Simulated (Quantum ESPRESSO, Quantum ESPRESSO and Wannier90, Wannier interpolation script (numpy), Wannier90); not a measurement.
## Strain and the Hall conductivities of AlNi

Aim: follow the Hall conductivities of AlNi as the cell is strained.

Main program and level: Quantum ESPRESSO and Wannier90; PBE, plane waves, spinors with spin–orbit coupling; Wannier interpolation.

The database entry behind the starting cell differs from later determinations by our own check (about 0.2 % short), so it need not match the best structure at ambient conditions.

## (1) The structure

It takes space group Pm-3m (No. 221, cubic). The conventional cell has a = 2.881 Å, b = 2.881 Å, c = 2.881 Å, α = 90.00°, β = 90.00°, γ = 90.00°. Al has 8 Ni at 2.50 Å nearest. Nearest to Ni lie 8 Al at 2.50 Å. Farther neighbours are not listed.

The cell is taken from the Crystallography Open Database. 

## (2) SCF on spinors, Quantum ESPRESSO

Without spin–orbit coupling the spin Hall conductivity of a non-magnetic crystal vanishes, so the run uses two-component states. It also sets the energy scale for the windows of the Wannier step.

Contents of scf.in:

```
&control
  calculation = 'scf', prefix = 'w', outdir = './tmp', pseudo_dir = './pseudo'
/
&system
  ibrav = 0, nat = 2, ntyp = 2
  ecutwfc = 83
  occupations = 'smearing', smearing = 'fd', degauss = 0.003675
  nbnd = 37
  noncolin = .true., lspinorb = .true.
/
&electrons
  conv_thr = 1e-09, mixing_beta = 0.4, mixing_mode = 'plain', electron_maxstep = 100
/
CELL_PARAMETERS angstrom
 2.88100000 0.00000000 0.00000000
 0.00000000 2.88100000 0.00000000
 0.00000000 0.00000000 2.88100000
ATOMIC_SPECIES
 Al 1.0 Al.upf
 Ni 1.0 Ni.upf
ATOMIC_POSITIONS crystal
 Al 0.00000000 0.00000000 0.00000000
 Ni 0.50000000 0.50000000 0.50000000
K_POINTS automatic
 7 7 7 0 0 0
```

Command:

```bash
> OMP_NUM_THREADS=1 mpirun -n 4 pw.x -nk 4 -in scf.in > scf.out
```

The program printed:

```text
[excerpt: banner, timings and solver notes left out]
Program PWSCF v.7.5 starts
     bravais-lattice index     =            0
     lattice parameter (alat)  =       5.4443  a.u.
     unit-cell volume          =     161.3713 (a.u.)^3
     number of atoms/cell      =            2
     number of atomic types    =            2
     number of electrons       =        21.00
     number of Kohn-Sham states=           37
[...]
Called by electrons:
     Called by c_bands:
     Called by *egterg:
     Called by h_psi:
                                        0.00s GPU  (     185 calls)
     General routines
     Parallel routines
=------------------------------------------------------------------------------=
   JOB DONE.
=------------------------------------------------------------------------------=
=------------------------------------------------------------------------------=
   JOB DONE.
=------------------------------------------------------------------------------=
[key lines of the parts left out:]
!    total energy              =    -340.26574500 Ry
the Fermi energy is    14.3239 ev
convergence has been achieved in  10 iterations
```

Run time: 8.3 s. Hardware: 4 MPI ranks of Arm Neoverse V2, shared host.

Numbers from this step:

| Property | Result |
| --- | --- |
| Fermi energy | 14.32 eV |

The run, held to time reversal, converged; its Fermi energy lies at 14.32 eV on this program's zero.

## (3) Non-self-consistent run

This interface needs every point of a uniform mesh, without symmetry, and many empty states for the outer window.

Contents of nscf.in:

```
&control
  calculation = 'nscf', prefix = 'w', outdir = './tmp', pseudo_dir = './pseudo', verbosity = 'low'
/
&system
  ibrav = 0, nat = 2, ntyp = 2
  ecutwfc = 83
  occupations = 'smearing', smearing = 'fd', degauss = 0.003675
  nbnd = 62
  noncolin = .true., lspinorb = .true.
  nosym = .true., noinv = .true.
/
&electrons
  conv_thr = 1e-09, mixing_beta = 0.4, mixing_mode = 'plain', electron_maxstep = 100, diago_full_acc = .true.
/
CELL_PARAMETERS angstrom
 2.88100000 0.00000000 0.00000000
 0.00000000 2.88100000 0.00000000
 0.00000000 0.00000000 2.88100000
ATOMIC_SPECIES
 Al 1.0 Al.upf
 Ni 1.0 Ni.upf
ATOMIC_POSITIONS crystal
 Al 0.00000000 0.00000000 0.00000000
 Ni 0.50000000 0.50000000 0.50000000
K_POINTS crystal
125
 0.0000000000 0.0000000000 0.0000000000 0.00800000
 0.0000000000 0.0000000000 0.2000000000 0.00800000
 0.0000000000 0.0000000000 0.4000000000 0.00800000
 ... (the rest of the uniform mesh)
```

Command:

```bash
> OMP_NUM_THREADS=1 mpirun -n 4 pw.x -nk 4 -in nscf.in > nscf.out
```

The program printed:

```text
[excerpt: banner, timings and solver notes left out]
[banner, memory and clock lines left out]
     bravais-lattice index     =            0
     lattice parameter (alat)  =       5.4443  a.u.
     unit-cell volume          =     161.3713 (a.u.)^3
     number of atoms/cell      =            2
     number of atomic types    =            2
     number of electrons       =        21.00
     number of Kohn-Sham states=           62
     kinetic-energy cutoff     =      83.0000  Ry
     charge density cutoff     =     332.0000  Ry
[...]
Dense  grid:    16519 G-vectors     FFT dimensions: (  32,  32,  32)
     The potential is recalculated from file :
     ./tmp/w.save/charge-density
     Starting wfcs are   28 randomized atomic wfcs +   34 random wfcs
     Band Structure Calculation
     End of band structure calculation
     Number of k-points >= 100: set verbosity='high' to print the bands.
     the Fermi energy is    14.0814 ev
     (compare with:    14.3239 eV, computed in scf)
     XML data file, pseudopotentials, collected wavefunctions
                                        0.00s GPU  (    1110 calls)
                                        0.00s GPU  (    1110 calls)
```

It took 66 s on 4 MPI ranks.

## (4) Overlaps, projections and spin matrices

Overlaps between neighbouring points give spreads and the position operator; the spin matrices serve the spin current.

Contents of pw2wan.in:

```
&inputpp
  outdir = './tmp', prefix = 'w', seedname = 'w'
  write_mmn = .true., write_amn = .true., write_spn = .true., spn_formatted = .true.
/
```

Command:

```bash
> OMP_NUM_THREADS=1 mpirun -n 4 pw2wannier90.x -in pw2wan.in > pw2wannier90.out
```

The program printed:

```text
[excerpt: banner, timings and solver notes left out]
[banner, memory and clock lines left out]
     Reading nscf_save data
     ./tmp/w.save/
     IMPORTANT: XC functional enforced from input :
     Exchange-correlation= PBE
                           (   1   4   3   4   0   0   0)
     Any further DFT definition will be discarded
     Please, verify this is what you really want
     Reading collected, re-writing distributed wavefunctions
      Spin CASE ( non-collinear )
  Wannier mode is: standalone
  -----------------
  *** Reading nnkp
  -----------------
[...]
0.000000    0.000000    0.000000  1  1  1    1.000000
[... cut ...]
  *** Compute  A projections
  Number of local k points =      125
  AMN calculated
  ---------------
  *** Compute  M
  ---------------
  Number of local k points =      125
  MMN calculated
  ------------------
  *** Compute  Spin
  ------------------
  Number of local k points =      125
  SPIN calculated
  *** Orbital terms are not computed
  *** SHC terms are not computed
  ----------------
  *** Write bands
  ----------------
  *** Plot info is not printed
  *** Parity info is not printed
  ------------
  *** Stop pp
  ------------
     Internal routines:
     Internal routines:
```

Elapsed: 21 s, on 4 MPI ranks; 83 s of CPU time.

## (5) Wannier90

The subspace is chosen for smoothness across the zone with the frozen states kept; with no localisation steps the functions are the projections of the trial orbitals on that subspace.

Contents of w.win:

```
num_wann = 26
num_bands = 54
exclude_bands = 1-8
dis_win_max = 51.9
dis_froz_max = 17.32
dis_num_iter = 100
dis_conv_tol = 1e-7
dis_mix_ratio = 0.8
num_iter = 0
conv_tol = 1e-6
conv_window = 4
num_print_cycles = 50
guiding_centres = true
spinors = true
spn_formatted = true
write_u_matrices = true
begin projections
f=0.000000,0.000000,0.000000:s;p
f=0.500000,0.500000,0.500000:s;p;d
end projections
begin unit_cell_cart
ang
 2.88100000 0.00000000 0.00000000
 0.00000000 2.88100000 0.00000000
 0.00000000 0.00000000 2.88100000
end unit_cell_cart
begin atoms_frac
Al 0.00000000 0.00000000 0.00000000
Ni 0.50000000 0.50000000 0.50000000
end atoms_frac
mp_grid = 5 5 5
begin kpoints
 0.0000000000 0.0000000000 0.0000000000
 0.0000000000 0.0000000000 0.2000000000
 0.0000000000 0.0000000000 0.4000000000
 ... (the rest of the uniform mesh)
end kpoints
```

Command:

```bash
> OMP_NUM_THREADS=1 mpirun -n 4 wannier90.x w > wannier90.out
```

The program printed:

```text
[excerpt: banners, tables of k-points and intermediate centres left out]
                                    SYSTEM
                                    ------
                              Lattice Vectors (Ang)
                    a_1     2.881000   0.000000   0.000000
                    a_2     0.000000   2.881000   0.000000
                    a_3     0.000000   0.000000   2.881000
                   Unit Cell Volume:      23.91276  (Ang^3)
                        Reciprocal-Space Vectors (Ang^-1)
                    b_1     2.180904   0.000000   0.000000
[...]
 All done: wannier90 exiting
```

Numbers from this step:

```yaml
gauge_invariant_spread: 18.27 Å²
diagonal_spread: 7.27e-6 Å²
off_diagonal_spread: 14.14 Å²
total_spread: 32.41 Å²
```

Interpolated by postw90 (geninterp) along a path through the zone, the model misses the run's bands near the Fermi energy by 54 meV r.m.s. (208 meV at most).

## (6) Interpolation on dense meshes

The spin Berry curvature peaks sharply where spin–orbit coupling splits states near the Fermi energy, so the sum is repeated on finer meshes, and a temperature smooths the occupation step.

A script takes Wannier90's subspace and gauge as they are, with no iterations of its own, and reads the exact spin matrices. Pairs of states closer than 0.02 eV are damped in the spin and orbital sums (the key broadening serves the optics alone). Meshes are rounded to multiples of the Wannier mesh, and the results are averaged over the point group, which imposes its zeros and equalities. The key l_leaves_out drops the listed p shells from the orbital operator. 

Contents of berry.in:

```
seed = w
model = wannier90
reduce_mesh = true
fermi_energy = 14.32387
temperature = 300
threads = 4
electrons = 13
meshes = 35 35 35  75 75 75  110 110 110
outer_window = 2.8 51.9
frozen_window = 2.8 17.32
l_leaves_out = 4  # p shells of the metals
broadening = 0.2
```

Command:

```bash
> python berry.py berry.in
```

The program printed:

```text
Wannier interpolation of Berry-phase quantities

 bands 54, functions 26, k-points 125 (5 5 5), neighbours 6
 states in the outer window: 46 to 52; frozen: 12 to 16
 subspace: Omega_I = 18.2652 A^2 [...]; least singular value of the projections 3.93e-01; [...]; share on the trial orbitals 0.9566
 total spread 32.4051 A^2
   n      centre (A)                     spread (A^2)
   1    0.0000    0.0000    0.0000     1.6962
   2    0.0000    0.0000    0.0000     1.6962
   3    0.0000    0.0000    0.0000     1.5806
   4    0.0000    0.0000    0.0000     1.5806
   5    0.0000    0.0000    0.0000     1.5806
   6    0.0000    0.0000    0.0000     1.5806
[...]
sums are averaged over 96 operations of the point group (48 with time reversal)
 Fermi level of the model for 13 electrons at 300 K: 14.1274 eV (-196 meV from the typed one)
 model ready after 4 s

 anomalous Hall conductivity at the Fermi level (S/cm)
   mesh            T = 0: yz          zx          xy    |  T: yz          zx          xy       seconds   points summed
   35   35   35          0.0         0.0         0.0  |         0.0         0.0         0.0      12.6     42875
   75   75   75          0.0         0.0         0.0  |         0.0         0.0         0.0       4.6     15000
  110  110  110          0.0         0.0         0.0  |         0.0         0.0         0.0      13.3     45500
 mesh 35 35 35: spin Hall z:xy x:yz y:zx     157.4     157.4     157.4; orbital     690.4     690.4     690.4; Nernst   0.000   0.000   0.000
 mesh 75 75 75: spin Hall z:xy x:yz y:zx     148.2     148.2     148.2; orbital     696.5     696.5     696.5; Nernst   0.000   0.000   0.000
 mesh 110 110 110: spin Hall z:xy x:yz y:zx     155.0     155.0     155.0; orbital     688.6     688.6     688.6; Nernst   0.000   0.000   0.000
 largest part removed by the averaging on the shifted mesh 35 35 35 (noise of model and mesh): ahc 0, shc 28, ohc 63

 at the Fermi level, T = 300 K: states below 13.000, density of states 0.955 /eV a cell
[...]
plasma energies xx yy zz (eV):    6.761    6.761    6.761
[...]
spin Hall conductivity ((hbar/e) S/cm); rows current, columns field
   x         0.0        0.0        0.0
             0.0        0.0      155.0
             0.0     -155.0        0.0
   y         0.0        0.0     -155.0
             0.0        0.0        0.0
           155.0        0.0        0.0
   z         0.0      155.0        0.0
          -155.0        0.0        0.0
             0.0        0.0        0.0
 orbital (atom-centred) Hall conductivity ((hbar/e) S/cm); rows current, columns field
   x         0.0        0.0        0.0
             0.0        0.0      688.6
             0.0     -688.6        0.0
   y         0.0        0.0     -688.6
             0.0        0.0        0.0
           688.6        0.0        0.0
   z         0.0      688.6        0.0
          -688.6        0.0        0.0
             0.0        0.0        0.0
[...]
done after 34 s
```

It took 35 s on 4 threads; peak memory 0.4 GiB; 2.2 min of CPU time.

The model misses the run's bands near the Fermi energy by more than 50 meV r.m.s. or 400 meV, so its sums are not taken as properties.

Numbers from this step:

```yaml
least_singular_value_of_the_projections: 0.3933
miss_along_the_path_near_the_fermi_energy_r_m_s: 0.054 eV
miss_along_the_path_near_the_fermi_energy_largest: 0.2076 eV
```

## (7) The state with spin–orbit coupling, Quantum ESPRESSO

The cell is changed (volume strain -0.060, counted from the unstrained cell), and the chain is run anew.

The cell differs from the one that the last finished run ended in (a 2.881 → 2.822 Å, b 2.881 → 2.822 Å, c 2.881 → 2.822 Å).

Edit scf.in of step 2 so:

```diff
@@ -14,5 +14,5 @@
 CELL_PARAMETERS angstrom
- 2.88100000 0.00000000 0.00000000
- 0.00000000 2.88100000 0.00000000
- 0.00000000 0.00000000 2.88100000
+ 2.82218758 0.00000000 0.00000000
+ 0.00000000 2.82218758 0.00000000
+ 0.00000000 0.00000000 2.82218758
 ATOMIC_SPECIES
```

Command:

```bash
> OMP_NUM_THREADS=1 mpirun -n 4 pw.x -nk 4 -in scf.in > scf.out
```

The program printed:

```text
[excerpt: banner, timings and solver notes left out]
[banner, memory and clock lines left out]
     bravais-lattice index     =            0
     lattice parameter (alat)  =       5.3332  a.u.
     unit-cell volume          =     151.6890 (a.u.)^3
     number of atoms/cell      =            2
     number of atomic types    =            2
     number of electrons       =        21.00
     number of Kohn-Sham states=           37
[...]
The total energy is F=E-TS. E is the sum of the following terms:
     one-electron contribution =    -227.06583388 Ry
     hartree contribution      =     125.46438463 Ry
     xc contribution           =     -45.25955356 Ry
     ewald contribution        =    -193.39919228 Ry
     convergence has been achieved in  10 iterations
     XML data file, charge density, pseudopotentials, collected wavefunctions
                                        0.00s GPU  (     187 calls)
                                        0.00s GPU  (     187 calls)
[key lines of the parts left out:]
!    total energy              =    -340.26068298 Ry
the Fermi energy is    15.4177 ev
```

Wall time 8 s (4 MPI ranks); 32 s of CPU time.

Numbers from this step:

* Fermi energy: 15.42 eV

The run, held to time reversal, converged; its Fermi energy lies at 15.42 eV on this program's zero.

(Continued in part 2 of 2.)

[Logs and program files are shortened in this print: banners, set-up blocks, solver, clock and traceback lines can be left out without a mark of their own.]

[Logs are printed without paths, hosts, clocks, repeated set-up lines and the standing remarks that a program may print on its own settings, such as how far it seeks lower states.]

[Hosts, paths, dates, database ids (printed as entryN), source tags and the programs' standing remarks are cut or masked in the printed files.]

[Where a cell is said to come from a database of computed structures, the database is the Materials Project.]

[Lattice constants of own cells that a recipe calls measured were typed without a cited source.]
